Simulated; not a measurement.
# Charge state +1 of Br_O in ZnO (P6_3mc), part 2 of 2

Wanted: the geometry of Br_O at charge +1 in ZnO (P6_3mc), and the states that it brings. We take a cell of 72 host atoms with 1 O taken out and 1 Br put in.

Plane-wave PAW DFT, r2SCAN; relaxation and single points of a defect supercell at fixed charge in a uniform background.

So far: Starting point; Geometry, r2SCAN.

### 3. Single point on the relaxed structure

Level of this step: plane-wave PAW DFT, r2SCAN; single point of a charged defect supercell on the structure relaxed with r2SCAN; PAW set soft_1.

Defect states can disperse in a cell of this size, so the energy is taken again at a 2×2×2 shifted mesh, on the relaxed structure. This run also reports how far each state near the gap is spread.

The sampling is now a 2×2×2 shifted mesh.

The input, qp1.point/input.yaml:

```yaml
crystal:
  checkpoint: "../qp1.relax.run"
  host: checkpoint
total_charge: 1
basis:
  ecutwfc: 500
  xc_grid: 2
hamiltonian:
  xc: r2scan
  pseudopotentials: { kind: paw, paw: { folder: soft_1 } }
kpoints:
  mp_grid: { grid: [2, 2, 2], shift: [0.5, 0.5, 0.5] }
scf:
  occupations: { method: fermi_dirac, width: 0.01 }
  max_iter: 100
output:
  forces: true
  eigenvalues: true
  charged_corrections:
    epsilon: [5.3, 5.3, 5.34]
    static_epsilon: [10.07, 10.07, 10.93]
    defect_position: [0.555556, 0.444444, 0.439946]
  eigenstates: { localisation: true }
  populations: true
  band_densities: [{ bands: [v1, v1] }, { bands: [c1, c1] }]
  write_density: true
  write_potential: true
  volumetric_format: npy
  elf: true
checkpoint:
  read: "../qp1.relax.run"
  write: "../qp1.point.run"
  compress: false
  write_wavefunctions: false
  write_every: 100000
```

Launch:

```sh
dft run input.yaml --threads 4 --pin off --max-ram 15073MiB --backend cpu --events-out ev --progress --plain --runs-dir out
```

Numbers of over 12 decimals in the logs are rounded to 6 here.

Output:

```text
[...]
crystal.checkpoint: the structure is that of <dir>, a `relax` run, at its step 8: its result, under r2scan at a charge of 1 e; 72 atoms read, 0 with a starting moment; crystal.structure_sha256 for this input is
[...]
Crystal: 72 atoms, lattice volume = 850.248 Å³
Basis set: ecut = 500 eV, 21561 PW (Γ), exchange–correlation on 144×144×160 points (8 copies of the dense FFT grid, shifted against one another)
Bands: 396, of which v1, the nominal top of the filled ones, is band 324 counted from 1 (323 counted from 0)
Symmetry: 1 space group operations
[...]
k-points: 4 of 8 (time reversal used)
[...]
SCF iter   8: F=-142450.256764 eV  HF=-142450.256764 eV  |F-HF|=2.91e-9  |Δ(HF+E_count)|=   2.17e-8  Δρ=7.88e-7  dr2=6.57e-9  dr2_τ=1.34e-10  ethr=1.54e-11  ⟨swp⟩=8.0  Hψ=9453  notcnv=0
SCF 1 converged in 8 iterations: F = -142450.256764 eV  dr2 = 6.57e-9
[...]
SCF converged after 8 iterations
Free energy (F): -142450.256764 eV
[...]
Internal energy: -142450.256764 eV  (E = F + TS)
E sigma→0 (E₀):  -142450.256764 eV
Fermi energy:    8.137135 eV
[...]
--- Forces (eV/Å), atoms counted from 1 ---
  atom   1  Zn    -0.00870494     0.00487597     0.01097101
  atom   2  Zn     0.00849451    -0.00735772     0.00881451
  atom   3  O      0.00215489     0.00343444    -0.00637071
  [... 23 atoms left out ...]
  atom  27  O     -0.00725212    -0.00229523    -0.00653278
  [... 2 atoms left out ...]
  atom  30  Zn     0.00824834    -0.00655318     0.00637358
  [... 2 atoms left out ...]
  atom  33  Zn    -0.00221567     0.00077570     0.00294504
  [... 1 atom left out ...]
  atom  35  Br    -0.00382264     0.00533593    -0.02191848
  [... 1 atom left out ...]
  atom  37  Zn    -0.00606153     0.00379947     0.00696991
  atom  38  Zn     0.00335475    -0.00309872    -0.00388265
  [... 20 atoms left out ...]
  atom  59  O     -0.00188805     0.00951356    -0.00587215
  [... 2 atoms left out ...]
  atom  62  Zn     0.01060116    -0.00523605     0.00796716
  [... 4 atoms left out ...]
  atom  67  O     -0.00084861    -0.00337125    -0.00731003
  [... 5 atoms left out ...]
  max |Σ_I F_I| component: 1.68e-2 eV/Å
[...]
F Makov-Payne    = n/a  (the rows are of the electrons' constant alone; dft place-levels tells what screens the charge)
[...]
--- Band table (eV) ---
[...]
[... further k-points left out ...]
--- Löwdin populations: 72 sites ---
  site symbol       q [e]
     0     Zn     10.5094
     1     Zn     10.5116
     2      O      7.3104
  [... 23 atoms left out ...]
    26      O      7.3106
  [... 2 atoms left out ...]
    29     Zn     10.5470
  [... 2 atoms left out ...]
    32     Zn     10.5416
  [... 1 atom left out ...]
    34     Br      7.5629
  [... 1 atom left out ...]
    36     Zn     10.5141
    37     Zn     10.5471
  [... 20 atoms left out ...]
    58      O      7.3106
  [... 2 atoms left out ...]
    61     Zn     10.5470
  [... 4 atoms left out ...]
    66      O      7.3104
  [... 5 atoms left out ...]
  spilling = 0.009120 (of n_electrons = 648.000000)
--- Band densities, each state counted as filled ---
  window                                       electrons  max residual (eV)  cut levels
  bands: [v1, v1]                               2.000000             2.0e-9           0
  bands: [c1, c1]                               2.000000             7.5e-5           0
```

Elapsed: 3.4 min, on 4 threads of Arm Neoverse V1, shared host; peak memory 7.4 GiB; 13 min of CPU time.

Under r2SCAN at a 2×2×2 shifted mesh the largest force component on this structure is 0.02 eV/Å.

States next to the filling edge at the first k-point, on the run's own zero (eigenstates.tsv). The participation number counts the atoms that a state is spread over, of 72; bands count from 0.

| spin | band | energy (eV) | occupation | participation | largest share on | share |
| --- | --- | --- | --- | --- | --- | --- |
| both | 318 | 6.679 | 2.00 | 56.8 | O12 | 0.03 |
| both | 319 | 6.726 | 2.00 | 51.0 | O12 | 0.04 |
| both | 320 | 6.735 | 2.00 | 55.1 | O31 | 0.04 |
| both | 321 | 6.747 | 2.00 | 56.6 | O47 | 0.04 |
| both | 322 | 6.881 | 2.00 | 58.1 | O20 | 0.03 |
| both | 323 | 6.955 | 2.00 | 56.5 | O23 | 0.03 |
| both | 324 | 9.787 | 0.00 | 70.6 | O24 | 0.02 |
| both | 325 | 10.618 | 0.00 | 58.9 | Zn29 | 0.03 |
| both | 326 | 10.702 | 0.00 | 58.7 | Zn37 | 0.03 |
| both | 327 | 10.970 | 0.00 | 68.2 | Zn18 | 0.02 |
| both | 328 | 11.550 | 0.00 | 57.7 | O52 | 0.03 |

Under r2SCAN at the first k-point of a 2×2×2 shifted mesh, the highest filled state is spread over 56 of 72 atoms, and the lowest empty one, 2.83 eV above it, is spread over 71 of 72 atoms.

Löwdin populations of the atoms near the centre, and their excess over far atoms of the same element, which can also hold differences between inequivalent host sites (the log counts sites from 0):

| atom | distance from the centre (Å) | electrons | excess |
| --- | --- | --- | --- |
| Br35 | 0.08 | 7.563 | - |
| Zn62 | 2.40 | 10.547 | 0.032 |
| Zn30 | 2.40 | 10.547 | 0.032 |
| Zn38 | 2.41 | 10.547 | 0.032 |
| Zn33 | 2.57 | 10.542 | 0.027 |
| Zn37 | 3.25 | 10.514 | -0.001 |
| O59 | 3.27 | 7.311 | -0.002 |
| O27 | 3.27 | 7.311 | -0.002 |

Smooth density of the highest filled band in the ac plane at fractional y = 0.444, through the centre, with atoms of Zn and O and Br within 0.45 Å of it.

Ten steps, logarithmic in the rise over the least value, from '0' (-0.07 × 1e-2 Å⁻³) to '9' (6.48 × 1e-2 Å⁻³), each cell a mean:
```
212368774222367774222367775
212479985211368875211369985
211344453211244343211245453
111111122111111111111121112
111123421111122321111123431
122248852222136852122137972
233236742232125641233225752
233211111232211111233211111
222211111222111111222111111
111111111111111111111111111
111111111111111111111111111
122122122111121122111222122
211246653211232122211246653
211357763211232033211257774
111233232111222122211223332
111111111111111111111111111
111124432111111111111123432
222248973222110011122258973
344237862333247852233247862
344311112343248963344311112
233211112332211111233211112
111111111111111111111111111
122111111111111111111111111
222233222222232232222232232
```
Columns run along a (9.7 Å), rows up along c (10.4 Å). Atoms in or near the plane, at fractional coordinates: Zn at (0.22, 0.25), O at (0.22, 0.44), Zn at (0.22, 0.75), O at (0.22, 0.94), Zn at (0.56, 0.19), Br at (0.56, 0.43), Zn at (0.56, 0.75), O at (0.56, 0.94), Zn at (0.89, 0.25), O at (0.89, 0.44), Zn at (0.89, 0.75), O at (0.89, 0.94).

Smooth density of the lowest empty band in the ac plane at fractional y = 0.444, through the centre, with atoms of Zn and O and Br within 0.45 Å of it.

Ten steps, logarithmic in the rise over the least value, from '_' (0.02 × 1e-2 Å⁻³) to '@' (3.44 × 1e-2 Å⁻³), each cell a mean:
```
::==--::==%%%%**::--====::++%%@@##----====::==##%%##--
::----::++@@@@##--::==--..**@@@@##--::==--..++%%@@%%--
::----::--****==..--==--::--****==::--==--::::****++..
======----::..::--========--::::----======----::..::--
==========------========++++==--==++==========------==
==----==--++**----------====++**--====--------==**==--
::::::----====----::..::--====++------::..::----==----
::....::========--......--========--::....::========--
::..::--==++++==--::::::::--======--::..::--==++++==--
--------============----::::::::::::::----============
========--::::--======--..________..::--====----::::--
--====::..====::::----..__::====--....::----..--==--..
::----..++@@@@**::....__::==++++++--__......==%%@@%%--
..--::..++@@@@**::______::++--__====..__..__==%%@@%%--
::----..::++++--......__..--======::____....::==++==..
----------::::::----::..__..::::::......::----::::::--
------====------==--::::............::::--====------==
--::::----++**====--::::::::....::::::::::==--++**----
::....::----==----::....----==++----::....::--====----
......::--------::......----++**==--::....::--------::
::::::::--====--::....::--==--------::....::--====----
------------------------============------------------
========--::::::--========--------========----::::::--
======--::----::::==++==--::--==::::======--..----::::
```
Columns run along a (9.7 Å), rows up along c (10.4 Å). Atoms in or near the plane, at fractional coordinates: Zn at (0.22, 0.25), O at (0.22, 0.44), Zn at (0.22, 0.75), O at (0.22, 0.94), Zn at (0.56, 0.19), Br at (0.56, 0.43), Zn at (0.56, 0.75), O at (0.56, 0.94), Zn at (0.89, 0.25), O at (0.89, 0.44), Zn at (0.89, 0.75), O at (0.89, 0.94).

Valence density in the ac plane at fractional y = 0.444, through the centre, with atoms of Zn and O and Br within 0.45 Å of it. It is the smooth field of the valence electrons, not physical close to the nuclei.

Values in e/Å³, 13 rows by 16 columns, each cell a mean:
```
 0  0  1  6  3  0  0  1  4  5  1  0  0  2  6  2
 0  0  1  2  1  0  0  0  1  1  0  0  0  1  2  1
 0  0  1  8  2  0  0  0  5  6  0  0  0  2  9  1
 0  0  1 13  4  0  0  0  8 10  1  0  0  2 14  2
 0  0  0  0  0  0  0  0  0  0  0  0  0  0  0  0
 0  0  0  0  0  0  0  0  0  0  0  0  0  0  0  0
 0  0  1  3  1  0  0  1  1  1  1  0  0  1  3  1
 0  0  1  5  2  0  0  1  1  1  1  0  0  2  5  1
 0  0  0  1  1  0  0  0  1  1  0  0  0  0  1  0
 0  0  1 18  6  0  0  0  2  2  0  0  0  4 19  2
 0  0  0  3  1  0  0  1 11 14  1  0  0  1  3  1
 0  0  0  0  0  0  0  0  1  1  0  0  0  0  0  0
 0  0  0  1  0  0  0  0  1  1  0  0  0  0  1  0
```
Columns run along a (9.7 Å), rows up along c (10.4 Å). Atoms in or near the plane, at fractional coordinates: Zn at (0.22, 0.25), O at (0.22, 0.44), Zn at (0.22, 0.75), O at (0.22, 0.94), Zn at (0.56, 0.19), Br at (0.56, 0.43), Zn at (0.56, 0.75), O at (0.56, 0.94), Zn at (0.89, 0.25), O at (0.89, 0.44), Zn at (0.89, 0.75), O at (0.89, 0.94).

### 4. What came out

| Quantity | Value |
| --- | --- |
| charge | +1 |
| total moment | none, the run has no spin polarisation |
| energy gained in the first finished relaxation of this state as set up | 7.29 eV, from the randomly displaced start |
| largest displacement from the ideal sites | 0.59 Å |
| neighbours of Br35 | Zn 2.43, Zn 2.43, Zn 2.43, Zn 2.50, O 3.25, O 3.26, O 3.26, O 3.27, O 3.27, O 3.27, O 3.27, O 3.27, O 3.27 Å |
| move of Br35 off its site | 0.07 Å |
| highest filled state at the first k-point | spread over 56 of 72 atoms |
| lowest empty state at the first k-point | 2.83 eV above it, spread over 71 of 72 atoms |

In words: At charge +1 the cell relaxes by 7.29 eV from its start (a figure that depends in part on that start) in its first finished relaxation; after the last one (r2SCAN) atoms stand up to 0.59 Å from the ideal sites; at the first k-point the highest filled state is spread over 56 of 72 atoms and the lowest empty one lies 2.83 eV above it. The energy fell by 7.285 eV from the randomly displaced start; against the sites as typed, Zn33 ends farthest off, by 0.59 Å. Limits: r2SCAN makes the gap too small and tends to spread out bound carriers.

[Logs are printed without paths, hosts, clocks, repeated set-up lines and the standing remarks that a program may print on its own settings, such as how far it seeks lower states.]

[Hosts, paths, dates, database ids (printed as entryN), source tags and the programs' standing remarks are cut or masked in the printed files.]

[A defect's name tells the site on which it was built; relaxed atoms can leave that site.]

[For some hosts the program warned that the k-mesh of the response run may be too coarse for force constants and the static dielectric constant; such warnings are not shown here.]
